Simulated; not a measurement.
# V_Ca in CaO (Fm-3m), charge +1, part 2 of 2

One charge state (+1) of a vacancy in CaO (Fm-3m), run in a cell of 54 host atoms with 1 Ca taken out.

Plane-wave PAW DFT, r2SCAN; relaxation and single points of a defect supercell at fixed charge in a uniform background.

So far: The starting structure; Relaxation, r2SCAN.

## Step 2: Relaxation, r2SCAN (continued)

Level of this step: plane-wave PAW DFT, r2SCAN; relaxation of all atoms of a defect supercell at fixed charge in a uniform background; PAW set soft_1.

Relaxation path:

| step | energy less that of the first step (eV) | largest force component (eV/Å) |
| --- | --- | --- |
| 1 | 0.0000 | 1.1367 |
| 2 | -0.8962 | 0.6635 |
| 3 | -1.1191 | 0.1274 |
| 4 | -1.1265 | 0.0673 |
| 5 | -1.1297 | 0.0262 |
| 6 | -1.1298 | 0.0270 |
| 7 | -1.1304 | 0.0027 |

The atoms that moved most (Å, from the sites as typed, ahead of the random displacement, the mean shift of all atoms taken out):

| atom | dx | dy | dz | length |
| --- | --- | --- | --- | --- |
| O50 | -0.002 | -0.002 | 0.201 | 0.201 |
| O28 | 0.000 | 0.000 | -0.196 | 0.196 |
| O46 | -0.006 | 0.190 | 0.000 | 0.190 |
| O34 | 0.190 | -0.006 | 0.000 | 0.190 |
| O44 | -0.188 | 0.002 | 0.004 | 0.188 |
| O32 | 0.002 | -0.188 | 0.004 | 0.188 |
| Ca15 | -0.003 | -0.042 | -0.034 | 0.054 |
| Ca39 | -0.042 | -0.003 | -0.034 | 0.054 |

The largest force component ends at 0.0027 eV/Å, within the tolerance of 0.02 eV/Å. The energy fell by 1.13 eV, counted from the randomly displaced start.

Neighbours of the ideal centre at the end:

| atom | distance (Å) |
| --- | --- |
| O34 | 2.620 |
| O32 | 2.621 |
| O46 | 2.624 |
| O44 | 2.625 |
| O28 | 2.631 |
| O50 | 2.634 |
| Ca39 | 3.384 |
| Ca15 | 3.387 |
| Ca37 | 3.393 |
| Ca21 | 3.393 |
| Ca35 | 3.395 |
| Ca13 | 3.396 |
| Ca47 | 3.397 |
| Ca9 | 3.399 |
| Ca33 | 3.405 |
| Ca52 | 3.405 |

## Step 3: Single point

The relaxed structure is kept and the sampling changed to a 2×2×2 shifted mesh. This run also reports how far each state near the gap is spread, and the spin density at the nuclei.

The sampling is now a 2×2×2 shifted mesh.

qp1_M1.point/input.yaml reads:

```yaml
crystal:
  checkpoint: "../qp1_M1.relax.run"
  host: checkpoint
total_charge: 1
basis:
  ecutwfc: 500
  xc_grid: 2
hamiltonian:
  xc: r2scan
  pseudopotentials: { kind: paw, paw: { folder: soft_1 } }
kpoints:
  mp_grid: { grid: [2, 2, 2], shift: [0.5, 0.5, 0.5] }
magnetization:
  spin_polarized: true
  initial_magnetization: 1
  spin_locking: { lock_magnetization: hard }
scf:
  occupations: { method: fermi_dirac, width: 0.01 }
  max_iter: 80
output:
  forces: true
  eigenvalues: true
  charged_corrections:
    epsilon: 3.85
    static_epsilon: 16.67
    defect_position: [0.666667, 0.666667, 0.333333]
  eigenstates: { localisation: true }
  populations: true
  efg: {}
checkpoint:
  read: "../qp1_M1.relax.run"
  write: "../qp1_M1.point.run"
  compress: false
  write_wavefunctions: false
  write_every: 100000
```

Launch:

```sh
$ dft run input.yaml --threads 4 --pin off --max-ram 15073MiB --backend cpu --events-out ev --progress --plain --runs-dir out
```

Numbers of over 12 decimals in the logs are rounded to 6 here.

Output:

```text
[...]
crystal.checkpoint: the structure is that of <dir>, a `relax` run, at its step 7: its result, under r2scan at a charge of 1 e; 53 atoms read, 0 with a starting moment; crystal.structure_sha256 for this input is
[...]
Crystal: 53 atoms, lattice volume = 778.345 Å³
Basis set: ecut = 500 eV, 19795 PW (Γ), exchange–correlation on 160×160×160 points (8 copies of the dense FFT grid, shifted against one another)
Bands: 264, of which v1, the nominal top of the filled ones, is band 211 counted from 1 (210 counted from 0)
Symmetry: 1 space group operations
[...]
k-points: 4 of 8 (time reversal used)
[...]
Stability of the state it starts from, as read at its close in the collinear treatment: not read, because the mixer in use, unlike msr1, does not test its closes by its own steps (another_mixer); its run was given moments
Starting moments: Σ|m| = 1 μB on 53 of 53 sites; this step starts from the density that it was given
[...]
SCF iter  36: F=—  HF=-62815.363801 eV  |F-HF|=—  |Δ(HF+E_count)|=   9.56e-5  Δρ=1.75e-4 (↑1.22e-4 ↓1.75e-4)  dr2=1.08e-3  dr2_τ=8.01e-6  dr2_m=1.80e-5  M=1.000 μB ∫|m|=2.206 μB  ethr=1.43e-8  ⟨swp⟩=17.2  Hψ=11737  notcnv=0
[...]
iteration 36: the SCF's residuals had fallen too slowly under its mixing. It goes on by minimising its free energy, and can end on another state than longer mixing would; [...]
SCF iter  37: F=—  HF=-62815.364258 eV  |F-HF|=—  |Δ(HF+E_count)|=   4.57e-4  Δρ=1.62e-4 (↑1.06e-4 ↓1.62e-4)  dr2=2.31e-4  dr2_τ=6.90e-6  dr2_m=8.91e-5  M=1.000 μB ∫|m|=2.174 μB  ethr=1.43e-8  ⟨swp⟩=8.4  Hψ=12216  notcnv=0
[...]
SCF iter  46: F=-62815.413331 eV  HF=-62815.413331 eV  |F-HF|=1.05e-9  |Δ(HF+E_count)|=    0.00e0  Δρ=3.49e-7 (↑1.14e-7 ↓3.49e-7)  dr2=1.38e-9  dr2_τ=2.82e-11  dr2_m=2.57e-10  M=1.000 μB ∫|m|=2.444 μB  ethr=1.00e-12  ⟨swp⟩=1.0  Hψ=4927  notcnv=0
SCF 1 converged in 46 iterations: F = -62815.413331 eV  dr2 = 1.38e-9
[...]
SCF converged after 46 iterations
Stability not told: the SCF's own minimisation came to no verdict on its close, and a probe of this close did not settle it; the lowest value that the minimisation read is 4.3e-1 (residual 9.4e-2): no lower mode is shown, and none is ruled out
Magnetization: 1.0000 μB (211.0000 up, 210.0000 down)
Absolute magnetization: 2.4636 μB (∫|ρ↑−ρ↓|, with the PAW one-centre terms)
[...]
Per-site moments (μB) at R_I (Å): [(0.00235484, 0.927991), (-0.011766, 1.004171), (0.000811062, 1.004438), [... 50 left out ...]
Free energy (F): -62815.413331 eV
[...]
Internal energy: -62815.408238 eV  (E = F + TS)
E sigma→0 (E₀):  -62815.410785 eV
Entropy (-TS):   -0.005092 eV (-0.096 meV/atom)
Fermi energy:    6.320839 (↑ 6.298018, ↓ 6.400663) eV
[...]
--- Forces (eV/Å), atoms counted from 1 ---
  atom   1  Ca     0.00261105     0.00316432     0.06572089
  atom   2  O     -0.00527929    -0.00573878    -0.01042518
  [... 12 atoms left out ...]
  atom  15  Ca     0.01410879     0.05756138    -0.00868462
  [... 5 atoms left out ...]
  atom  21  Ca     0.04448873    -0.00835132    -0.00338548
  [... 6 atoms left out ...]
  atom  28  O     -0.01241712    -0.01312403     0.04816953
  [... 3 atoms left out ...]
  atom  32  O     -0.03037766     0.00785385    -0.02962552
  [... 1 atom left out ...]
  atom  34  O     -0.01104103     0.05054474     0.00447527
  [... 2 atoms left out ...]
  atom  37  Ca    -0.00437081    -0.09152708    -0.04481915
  [... 1 atom left out ...]
  atom  39  Ca     0.05862709     0.01546587    -0.01106625
  [... 4 atoms left out ...]
  atom  44  O      0.00855448    -0.03065774    -0.02941470
  [... 1 atom left out ...]
  atom  46  O      0.05027083    -0.01182608     0.00436107
  [... 3 atoms left out ...]
  atom  50  O      0.02141083     0.02174241    -0.06338586
  [... 3 atoms left out ...]
  max |Σ_I F_I| component: 2.75e-2 eV/Å
--- PAW observables at the nuclei: V_zz in 10²¹ V/m², potentials from the cell's mean, atoms counted from 1 ---
  [... 28 lines on atoms farther from the defect left out ...]
  atom  15  Ca V_zz =    +0.867697   η = 0.7528   by run symmetry: allowed
            electrostatic potential = -2215.468497 V   contact ρ = 41613.636534 e/Å³   contact ρ_s (e/Å³): all electrons -0.024656, valence -0.026694
  [... 10 lines on atoms farther from the defect left out ...]
  atom  21  Ca V_zz =    +0.834677   η = 0.8939   by run symmetry: allowed
[...]
atom  28  O  V_zz =    +5.720788   η = 0.0946   by run symmetry: allowed
[...]
atom  32  O  V_zz =    +5.758873   η = 0.1077   by run symmetry: allowed
[...]
atom  34  O  V_zz =    +5.165212   η = 0.1220   by run symmetry: allowed
[...]
atom  37  Ca V_zz =    +0.860180   η = 0.8695   by run symmetry: allowed
[...]
atom  39  Ca V_zz =    +0.866076   η = 0.7581   by run symmetry: allowed
[...]
atom  44  O  V_zz =    +5.736245   η = 0.1090   by run symmetry: allowed
[...]
atom  46  O  V_zz =    +5.124450   η = 0.1228   by run symmetry: allowed
[...]
atom  50  O  V_zz =    +3.988351   η = 0.1537   by run symmetry: allowed
[...]
--- Charged-cell corrections in eV (Makov–Payne, q = +1.000 e, ε = 3.850 of the electrons, 16.670 with the ions) ---
[...]
E_corr1          = +0.587187  (monopole, q²α_M/2εL)
  F Makov-Payne    = n/a  (the rows are of the electrons' constant alone; dft place-levels tells what screens the charge)
[...]
--- Band table (eV; the first three rows and the last of 8) ---
[...]
[... further k-points left out ...]
--- Löwdin populations: 53 sites ---
  site symbol       q [e]    m [muB]
     0     Ca      8.3321    -0.0009
     1      O      7.3137    -0.0130
  [... 12 atoms left out ...]
    14     Ca      8.3282    -0.0018
  [... 5 atoms left out ...]
    20     Ca      8.3276    -0.0020
  [... 6 atoms left out ...]
    27      O      7.2111     0.2565
  [... 3 atoms left out ...]
    31      O      7.2079     0.2577
  [... 1 atom left out ...]
    33      O      7.2187     0.2359
  [... 2 atoms left out ...]
    36     Ca      8.3280    -0.0018
  [... 1 atom left out ...]
    38     Ca      8.3282    -0.0018
  [... 4 atoms left out ...]
    43      O      7.2083     0.2569
  [... 1 atom left out ...]
    45      O      7.2195     0.2344
  [... 3 atoms left out ...]
    49      O      7.2432     0.1928
  [... 3 atoms left out ...]
  spilling = 0.017377 (of n_electrons = 421.000000)
```

The job ended after 40 min (4 threads of Arm Neoverse V2, shared host; peak memory 7.9 GiB; 2.7 h of CPU time).

In the SCF lines HF is the Harris–Foulkes energy and dr2 the Hartree energy of the density residual, in eV; the loop may stop once dr2 is under the threshold and the program's other checks hold. Hψ counts applications of the Hamiltonian.

Under r2SCAN at a 2×2×2 shifted mesh the largest force component on this structure is 0.11 eV/Å, so it isn't at rest in these settings.

From eigenstates.tsv, first k-point; energies on the run's zero. The participation number counts the atoms that a state is spread over, of 53; bands count from 0.

| spin | band | energy (eV) | occupation | participation | largest share on | share |
| --- | --- | --- | --- | --- | --- | --- |
| down | 204 | 6.129 | 1.00 | 20.2 | O24 | 0.07 |
| down | 205 | 6.175 | 1.00 | 21.0 | O50 | 0.12 |
| down | 206 | 6.182 | 1.00 | 19.9 | O34 | 0.09 |
| down | 207 | 6.317 | 1.00 | 13.1 | O50 | 0.20 |
| down | 208 | 6.336 | 1.00 | 17.4 | O46 | 0.14 |
| down | 209 | 6.337 | 1.00 | 11.9 | O34 | 0.17 |
| down | 210 | 6.518 | 0.00 | 10.9 | O28 | 0.21 |
| down | 211 | 6.535 | 0.00 | 9.9 | O44 | 0.16 |
| down | 212 | 11.355 | 0.00 | 41.9 | Ca5 | 0.04 |
| down | 213 | 11.400 | 0.00 | 42.1 | Ca5 | 0.04 |
| down | 214 | 11.410 | 0.00 | 42.3 | Ca31 | 0.03 |
| up | 204 | 6.053 | 1.00 | 22.1 | O22 | 0.07 |
| up | 205 | 6.062 | 1.00 | 23.8 | O14 | 0.07 |
| up | 206 | 6.095 | 1.00 | 23.1 | O18 | 0.07 |
| up | 207 | 6.097 | 1.00 | 22.3 | O4 | 0.09 |
| up | 208 | 6.113 | 1.00 | 23.8 | O4 | 0.07 |
| up | 209 | 6.219 | 1.00 | 26.7 | O8 | 0.05 |
| up | 210 | 6.383 | 0.00 | 26.4 | O4 | 0.05 |
| up | 211 | 6.383 | 0.00 | 26.3 | O51 | 0.05 |
| up | 212 | 11.354 | 0.00 | 41.9 | Ca5 | 0.04 |
| up | 213 | 11.400 | 0.00 | 42.1 | Ca5 | 0.04 |
| up | 214 | 11.409 | 0.00 | 42.3 | Ca31 | 0.03 |

Valence electrons by atom (Löwdin), nearest atoms first, with the excess over far atoms of the same element, which can also hold differences between inequivalent host sites (the log counts sites from 0):

| atom | distance from the centre (Å) | electrons | excess |
| --- | --- | --- | --- |
| O34 | 2.62 | 7.219 | -0.094 |
| O32 | 2.62 | 7.208 | -0.105 |
| O46 | 2.62 | 7.220 | -0.093 |
| O44 | 2.63 | 7.208 | -0.105 |
| O28 | 2.63 | 7.211 | -0.102 |
| O50 | 2.63 | 7.243 | -0.070 |
| Ca39 | 3.38 | 8.328 | -0.007 |
| Ca15 | 3.39 | 8.328 | -0.007 |

The largest moments in the atoms' spheres: O32 0.23, O44 0.23, O28 0.23, O34 0.21, O46 0.21, O50 0.17 μB.

From the caveats of place-levels on the r2SCAN run of this state at a 2×2×2 shifted mesh, each cut to its opening words:

- charge +1 (1 μB): it parts from the run at its places by a charge that spreads by about 2 Å along one vector (1.5 Å or more is wide), by the spins about the atoms, where the [...]
- charge +1 (1 μB): a band-filling correction moves a carrier to the host's band edge, which changes its energy by -0.181 eV
- charge +1 (1 μB): its alignment with the host at atomic sites is doubtful: the cell is too small to show whether the defect's potential has decayed: take a larger one
- charge +1 (1 μB): its moments are held at its close (magnetization.spin_locking), by a field of 0.020 eV a Bohr magneton, and its energy and levels are of the state that this [...]
- charge +1 (1 μB): flagged: stability check not made

## Step 4: Results

```json
{
 "charge": "+1",
 "total moment": "1.00 μB, locked in the input",
 "energy gained in the first finished relaxation of this state as set up": "1.13 eV, from the randomly displaced start",
 "largest displacement from the ideal sites": "0.20 Å",
 "atoms nearest to the centre": "O 2.62, O 2.62, O 2.62, O 2.63, O 2.63, O 2.63 Å",
 "states at the filling edge": "filled in part",
 "largest moment in an atom's sphere": "0.23 μB on O32; 4 others come within a tenth of that"
}
```

In words: At charge +1 the cell relaxes by 1.13 eV from its start (a figure that depends in part on that start) in its first finished relaxation; after the last one (r2SCAN) atoms stand up to 0.20 Å from the ideal sites. place-levels (r2SCAN) holds charge +1 at 1 μB, and puts (+1/0) at 0.00 eV (with band filling) above the valence top, with a gap of 4.20 eV. The energy fell by 1.130 eV from the randomly displaced start; against the sites as typed, O50 ends farthest off, by 0.20 Å, once the mean shift is taken out. Against a neutral run at the same places, place-levels reads the difference in charge as wide (2.03 Å where it is widest against the cell, wide from 1.46 Å); the carrier so read can be that of either run. Under r2SCAN at a 2×2×2 shifted mesh, some levels at the filling edge are filled in part, under a smearing of 0.01 eV. Under r2SCAN at a 2×2×2 shifted mesh, the place-levels run that reads this state adds a band-filling term of -0.18 eV, which it does where it finds carriers beyond a band edge of the host. Keep in mind: r2SCAN makes the gap too small and tends to spread out bound carriers; force components of up to 0.11 eV/Å remain in a run at the final settings.

[Logs are printed without paths, hosts, clocks, repeated set-up lines and the standing remarks that a program may print on its own settings, such as how far it seeks lower states.]

[Hosts, paths, dates, database ids (printed as entryN), source tags and the programs' standing remarks are cut or masked in the printed files.]

[A defect's name tells the site on which it was built; relaxed atoms can leave that site.]

[For some hosts the program warned that the k-mesh of the response run may be too coarse for force constants and the static dielectric constant; such warnings are not shown here.]
